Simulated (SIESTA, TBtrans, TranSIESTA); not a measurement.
# Transport through point contact of two Al(111) tips, apexes (Al and Al) 2.86 Å apart as built, 3 x 3 cell (relaxed at zero bias, lead layers held), part 4 of 4

The experiment to be met: the first peak of the conductance histogram of aluminium at 4.2 K lies at about 0.8 G0 and is taken as a one-atom contact (Quantum properties of atomic-sized conductors (review, 2002), arXiv cond-mat/0208239). A study of how the conductance of point contact of two Al(111) tips, apexes (Al and Al) 2.86 Å apart as built, 3 x 3 cell (relaxed at zero bias, lead layers held) changes with the level of theory. The current runs along the third cell vector; the first and last atoms are layers of the leads.

SIESTA 5.4.2, TBtrans 5.4.2 and TranSIESTA 5.4.2; PBE, numerical atomic orbitals (SZP), PseudoDojo norm-conserving files converted to PSML; other levels are named step by step (the session's first sound run).

So far, transmission at the Fermi level: step 5 (T(E) at 0 V, case PBE, SZP, periodic) 1.08; step 7 (case basis SZ) 1.08; step 9 (case basis DZP) 1.07; step 11 (LDA PseudoDojo norm-conserving, case functional LDA) 1.11; step 12 (case transverse k mesh 1×1) 1.07.

## 14. T(E) at 0 V

This step: PBE, numerical atomic orbitals (SZP), PseudoDojo norm-conserving files converted to PSML; open system by non-equilibrium Green functions (TBtrans 5.4.2).

Contents of TBT.fdf:

```
TS.Voltage 0 eV
%block TBT.k
  4 0 0 0.0
  0 4 0 0.0
  0 0 1 0.0
%endblock TBT.k
%block TBT.Contour.line
  from -1.02 eV to 1.02 eV
  delta 0.04 eV
  method mid-rule
%endblock TBT.Contour.line
TBT.T.Bulk true
TBT.DOS.Gf true
TBT.T.Eig 5
TBT.Elecs.Eta 0.0001 eV
%include DEV.fdf
```

Launch:

```bash
> OMP_NUM_THREADS=1 mpirun -n 8 tbtrans TBT.fdf > open.tbt0.out
```

What it wrote:

```text
[set-up: chosen lines alone; mixer, timer, moment and ruler lines and repeats of a warning are left out throughout]
                           *  WELCOME TO TBtrans  *
reinit: Reading from file TBT.fdf
reinit: System Label: DEV
tbt: Number of transport k-points = 10
tbt: Electronic temperature (reference)             =  300.0000 K
tbt: No applied bias
tbt:           >> Electrodes <<
tbt: >> Left
tbt:   Chemical shift                               =    0.000000 eV
tbt:   Electronic temperature                       =  300.000000 K
tbt:   Electrode self-energy imaginary Eta          =  0.1000E-03 eV
tbt: >> Right
tbt:   Chemical shift                               =    0.000000 eV
tbt:   Electronic temperature                       =  300.000000 K
tbt:   Electrode self-energy imaginary Eta          =  0.1000E-03 eV
ts:              >> TBtrans contour <<
 Left principal cell is extending out with 3456 elements:
    Atom 19 connects with atom 2
    Orbital 169 connects with orbital 16
    Hamiltonian value: |H(169,12166)|@R=2 =  0.108E-06 eV
    Overlap          :  S(169,12166)|@R=2 =   0.00
 Right principal cell is extending out with 3456 elements:
    Atom 2 connects with atom 19
    Orbital 16 connects with orbital 169
    Hamiltonian value: |H(16,18394)|@R=-2 =  0.108E-06 eV
    Overlap          :  S(16,18394)|@R=-2 =   0.00
Region (17): [A]-device
  [ 28 -- 44 ]
  [ 1 -- 27 ]
  [ 28 -- 32 ]
  [ 45 -- 71 ]
  [ 32 -- 44 ]
Region (2): [TRI] device region
tbt: [memory] sum of electrode and sparse: 38.498 MB
tbt: Estimated file size of DEV.TBT.nc: 1.268 MB
[...]
Currents (ensure entire Fermi function window):
Left -> Right, V [V] / I [A]:  0.00000     V /  0.00000     A
Left -> Right, V [V] / P [W]:  0.00000     V /  0.00000     W
```

Wall time 3 min (8 MPI ranks of Arm Neoverse N1, shared host); peak memory 0.77 GiB.

The run finished with changed settings (negf = true); it serves as a test.

The cycle met its tolerances with 1.2 electrons missing, so this case is not a sound solution and its transmission is not used. The charge balance is the check that shows it.

Side by side:

```csv
quantity,this run,sound run,difference
transmission at the Fermi level,1.0306,1.0814,-0.0507
conductance (G₀),1.0443,1.0884,-0.0441
```

## 15. The ladder of levels

This step: transmission of one junction over levels of basis, functional and code, with cost (SIESTA post-processed).

The levels are set side by side. They share one geometry, unless a row names other leads, so they differ by the settings that each row names.

Times from shared hosts; unsound rungs are left out. Ladder, by row:

| level | program | T at E_F, sum over listed spins | conductance (G0) | r.m.s. of T(E) from the first row | core-minutes, all zero-bias steps |
| --- | --- | --- | --- | --- | --- |
| PBE, SZP, periodic | TBtrans | 1.081 | 1.088 | 0 | 69.32 |
| basis SZ | TBtrans | 1.076 | 1.089 | 0.04539 | 9.86 |
| basis DZP | TBtrans | 1.07 | 1.08 | 0.01113 | 152.9 |
| functional LDA | TBtrans | 1.111 | 1.126 | 0.04018 | 68.38 |
| transverse k mesh 1×1 | TBtrans | 1.067 | 1.068 | 0.07321 | 48.26 |

1e-10 stands for smaller values and for energies where a level's lead has no channel. Table of transmission by energy, zero at the Fermi level:

```csv
energy (eV),"PBE, SZP, periodic",basis SZ,basis DZP,functional LDA,transverse k mesh 1×1
-1.000,0.954,0.982,0.943,0.979,0.898
-0.920,0.967,0.992,0.958,0.993,0.935
-0.800,0.975,0.995,0.970,1.01,0.891
-0.680,0.975,1.00,0.969,1.01,0.776
-0.600,0.982,1.02,0.977,1.01,0.864
-0.520,0.992,1.01,0.986,1.03,0.955
-0.400,1.02,1.02,1.00,1.05,1.04
-0.280,1.05,1.04,1.04,1.08,1.07
-0.200,1.09,1.07,1.07,1.11,1.07
-0.120,1.20,1.11,1.16,1.16,1.07
0.000,1.08,1.08,1.07,1.11,1.07
0.120,1.14,1.14,1.13,1.17,1.08
0.200,1.18,1.16,1.16,1.22,1.09
0.280,1.23,1.18,1.20,1.24,1.11
0.400,1.18,1.20,1.17,1.21,1.19
0.520,1.22,1.23,1.21,1.25,1.27
0.600,1.25,1.20,1.24,1.29,1.29
0.680,1.29,1.23,1.28,1.33,1.33
0.800,1.37,1.30,1.37,1.42,1.38
0.920,1.45,1.35,1.44,1.50,1.45
1.000,1.50,1.39,1.49,1.55,1.50
```

## 16. What came out

| Item | Value |
| --- | --- |
| conductance, PBE, SZP, periodic | 1.09 G₀ |
| conductance, basis SZ | 1.09 G₀ |
| conductance, basis DZP | 1.08 G₀ |
| conductance, functional LDA | 1.13 G₀ |
| conductance, transverse k mesh 1×1 | 1.07 G₀ |
| largest force component left on a free atom in the relaxation shown, at its settings | 0.0128 eV/Å |

With T(E) at one k-point, a test of sampling and no level, the conductance is 1.07 G0. The conductance is 1.08 G0 by basis DZP and spans 1.08 (basis DZP) to 1.13 G0 (functional LDA) over the 4 levels of the ladder counted here; side tests aren't counted. So the choice hardly matters here. Against the experiment, the case PBE, SZP, periodic gives 1.09 G0, which is higher; 0 of the 5 cases fall between 0.7 and 0.9 G0. A histogram averages over many geometries, of which this is one. Among rungs that give a conductance the cost spans 9.9 to 153 core-minutes on shared hosts, where costs within about 30 % count as alike and the number of cycles enters too; among the ladder's rungs the cheapest within 10 % of the conductance by PBE, SZP, periodic is basis SZ, a match at the Fermi level that need not hold over the whole curve. The lower face lies in the electrode layer itself, so the junction's own Hamiltonian is kept there and the leads enter by their self-energies alone. T(E) is not on one transverse mesh throughout (4×4 and 1×1), so differences between cases hold the meshes' errors too. After the relaxation the apexes stand 2.92 Å apart. Of the session's 20 records, 6 are not shown: repeated electrode runs and relaxations, cycles of the same form as earlier ones, some side tests of settings, or summaries that rest on unsound runs.

[Logs are printed without paths, hosts, clocks, repeated set-up lines and the standing remarks that a program may print on its own settings, such as how far it seeks lower states.]

[Hosts, paths, dates, database ids (printed as entryN), source tags and the programs' standing remarks are cut or masked in the printed files.]

[The hand estimate by Mott's formula is printed only where it lies within 25 % of the full integral.]
